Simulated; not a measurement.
# The vacancy V_Y in YF3 (Pnma) at charge −1, part 3 of 3

One charge state (−1) of a vacancy in YF3 (Pnma), run in a cell of 64 host atoms with 1 Y taken out.

Plane-wave PAW DFT, PBEsol and r2SCAN; relaxation and single points of a defect supercell at fixed charge in a uniform background.

So far: The structure; Relaxing the atoms, PBEsol; Single point on the relaxed structure.

## Step 3: Single point on the relaxed structure (continued)

Level of this step: plane-wave PAW DFT, PBEsol; single point of a charged defect supercell on the structure relaxed with PBEsol.

Electrostatic potential energy in the ab plane at fractional z = 0.719, through the centre, with atoms of Y and F within 0.45 Å of it. With pseudopotentials it is smooth inside the atoms' cores, unlike the true potential.

Ten even steps from '0' (-37 eV) to '9' (15 eV), each cell a mean:
```
85115999889999999999999888
86115998878999999999988777
78768999756999999999986435
57899999878999999999874101
37899999999999999999874000
57899999999999999999986211
78779999999999999999987655
86215999999999999999535888
95002899999999999998302799
98324999999999999999523899
99888999999999999999978999
99999999999999998999999999
99999999998889843699999999
99999999887778720389988999
99999999864336743589998789
88889898751003788999998788
65678998751002689999999887
20147899863124789999999885
00015887787667878999999873
00005862268888621599999873
10026851149999500289999985
64467884479999831489999987
88788999999999998999999898
98568999999999999999999999
```
Columns run along a (9.3 Å; values clipped at the 3rd and 97th percentile), rows up along b (9.3 Å). Atoms in or near the plane, at fractional coordinates: Y at (0.06, 0.19), F at (0.30, 0.14), F at (0.82, 0.63), F at (0.11, 0.64), F at (0.61, 0.14), F at (0.11, 0.95), F at (0.62, 0.43).

## Step 4: Single point on the relaxed structure, r2SCAN

r2SCAN on the same structure is run to see how far the result rests on the functional, though not on the errors that semilocal functionals share; the sampling changes too, to one point at (¼, ¼, ¼), so differences hold both changes.

The sampling is now one point at (¼, ¼, ¼).

Contents of qm1_M2.r2scan/input.yaml:

```yaml
crystal:
  checkpoint: "../qm1_M2.relax.run"
  host: checkpoint
total_charge: -1
basis:
  ecutwfc: 500
  xc_grid: 2
hamiltonian:
  xc: r2scan
kpoints:
  mp_grid: { grid: [1, 1, 1], shift: [0.25, 0.25, 0.25] }
magnetization:
  spin_polarized: true
  initial_magnetization: 2
  spin_locking: { lock_magnetization: hard }
scf:
  occupations: { method: fermi_dirac, width: 0.01 }
  max_iter: 100
output:
  forces: true
  eigenvalues: true
  charged_corrections:
    epsilon: [2.82, 2.74, 2.68]
    static_epsilon: [10.04, 9.91, 15.72]
    defect_position: [0.559549, 0.690451, 0.719327]
checkpoint:
  write: "../qm1_M2.r2scan.run"
  compress: false
  write_wavefunctions: false
  write_every: 100000
```

Command:

```bash
$ dft run input.yaml --threads 8 --pin off --max-ram 14131MiB --backend cpu --events-out ev --progress --plain --runs-dir out
```

Numbers of over 12 decimals in the logs are rounded to 6 here.

The log of the run:

```text
[...]
Warning: This run holds its total moment fixed (magnetization.spin_locking.lock_magnetization: hard) and mixes its density by anderson or broyden (scf.mixing.algorithm, typed or taken by auto). [...]
[...]
Crystal: 63 atoms, lattice volume = 756.720 Å³
Basis set: ecut = 500 eV, 19153 PW (Γ), exchange–correlation on 144×144×128 points (8 copies of the dense FFT grid, shifted against one another)
Bands: 315, of which v1, the nominal top of the filled ones, is band 251 counted from 1 (250 counted from 0)
Symmetry: 1 space group operations
[...]
k-points: 1
[...]
Starting moments: Σ|m| = 2 μB on 5 of 63 sites
[...]
--- Forces (eV/Å), atoms counted from 1 ---
  atom   1  Y     -0.01318172    -0.20809888    -0.02757237
  atom   2  Y      0.00076330     0.17800098    -0.04671525
  [... 19 atoms left out ...]
  atom  22  F     -0.08420275    -0.01010395     0.06717265
  [... 15 atoms left out ...]
  atom  38  Y     -0.24444878     0.02213515    -0.03611621
  [... 2 atoms left out ...]
  atom  41  F     -0.06849172    -0.03046061     0.05395441
  [... 2 atoms left out ...]
  atom  44  F      0.22505457     0.08171358     0.12670277
  [... 1 atom left out ...]
  atom  46  F     -0.08575584     0.22226697    -0.12733808
  [... 1 atom left out ...]
  atom  48  F      0.11684504    -0.00309234    -0.04978307
  [... 4 atoms left out ...]
  atom  53  F     -0.12420415    -0.02819300    -0.20953889
  [... 3 atoms left out ...]
  atom  57  F     -0.06676019     0.02523003     0.07223051
  [... 3 atoms left out ...]
  atom  61  F      0.19724789    -0.08761361     0.11070882
  [... 1 atom left out ...]
  atom  63  F     -0.07847110    -0.23846073    -0.12400965
  max |Σ_I F_I| component: 1.85e-3 eV/Å
[...]
--- Band table (eV) ---
[...]
[key lines of the parts left out:]
SCF converged after 30 iterations
Magnetization: 2.0000 μB (252.0000 up, 250.0000 down)
Free energy (F): -96885.928172 eV
Fermi energy:    4.691026 (↑ 8.857346, ↓ 4.691026) eV
```

It took 92 s on 8 threads of Arm Neoverse V1, shared host; peak memory 3.4 GiB; 12 min of CPU time.

Under r2SCAN at one point at (¼, ¼, ¼) the largest force component on this structure is 0.24 eV/Å, so it isn't at rest in these settings. Filled and empty levels lie 0.03 eV apart, against 0.02 eV under PBEsol at the same k-points.

The largest moments in the atoms' spheres: F44 0.27, F61 0.23, F53 0.21, F63 0.20, F46 0.18, F41 0.12 μB.

From the caveats of place-levels on the PBEsol run of this state at a 2×2×2 shifted mesh, each cut to its opening words:

- charge −1 (2 μB): it parts from the run at its places by a charge that spreads by about 3 Å along one vector (1.5 Å or more is wide), by its potential at epsilon [2.82, 2.74, [...]
- charge −1 (2 μB): its alignment with the host at atomic sites is doubtful: the mean over the far sites moves by -0.0597 eV from their farther parts to their nearer, more than [...]

## Step 5: What came out

```json
{"charge": "−1", "total moment": "2.00 μB, locked in the input", "energy gained in the first finished relaxation of this state as set up": "1.36 eV, from the randomly displaced start", "largest displacement from the ideal sites (PBEsol)": "0.29 Å", "atoms nearest to the centre (PBEsol)": "F 2.30, F 2.32, F 2.35, F 2.36, F 2.47, F 2.47, F 2.49 Å", "states at the filling edge": "filled in part", "largest moment in an atom's sphere": "0.27 μB on F44"}
```

What this shows: At charge −1 the cell relaxes by 1.36 eV from its start (a figure that depends in part on that start) in its first finished relaxation; after the last one (PBEsol) atoms stand up to 0.29 Å from the ideal sites. place-levels (PBEsol) holds charge −1 at 2 μB (lowest) and 0 μB (0.14 eV over the lowest), and puts (0/−1) at 0.41 eV and (−1/−2) at 0.58 eV above the valence top, with a gap of 7.89 eV. The energy fell by 1.355 eV from the randomly displaced start; against the sites as typed, F22 ends farthest off, by 0.29 Å, once the mean shift is taken out. Against a neutral run at the same places, place-levels reads the difference in charge as wide (3.04 Å where it is widest against the cell, wide from 1.51 Å); the carrier so read can be that of either run. Under PBEsol at a 2×2×2 shifted mesh, some levels at the filling edge are filled in part, under a smearing of 0.01 eV. Under PBEsol the spin or a carrier reads as spread out; as far as it is, those hyperfine couplings shrink as the cell grows and aren't those of a centre alone. Keep in mind: the images are only 8.7 Å apart; PBEsol makes the gap too small and tends to spread out bound carriers.

[Logs are printed without paths, hosts, clocks, repeated set-up lines and the standing remarks that a program may print on its own settings, such as how far it seeks lower states.]

[Hosts, paths, dates, database ids (printed as entryN), source tags and the programs' standing remarks are cut or masked in the printed files.]

[A defect's name tells the site on which it was built; relaxed atoms can leave that site.]

[For some hosts the program warned that the k-mesh of the response run may be too coarse for force constants and the static dielectric constant; such warnings are not shown here.]
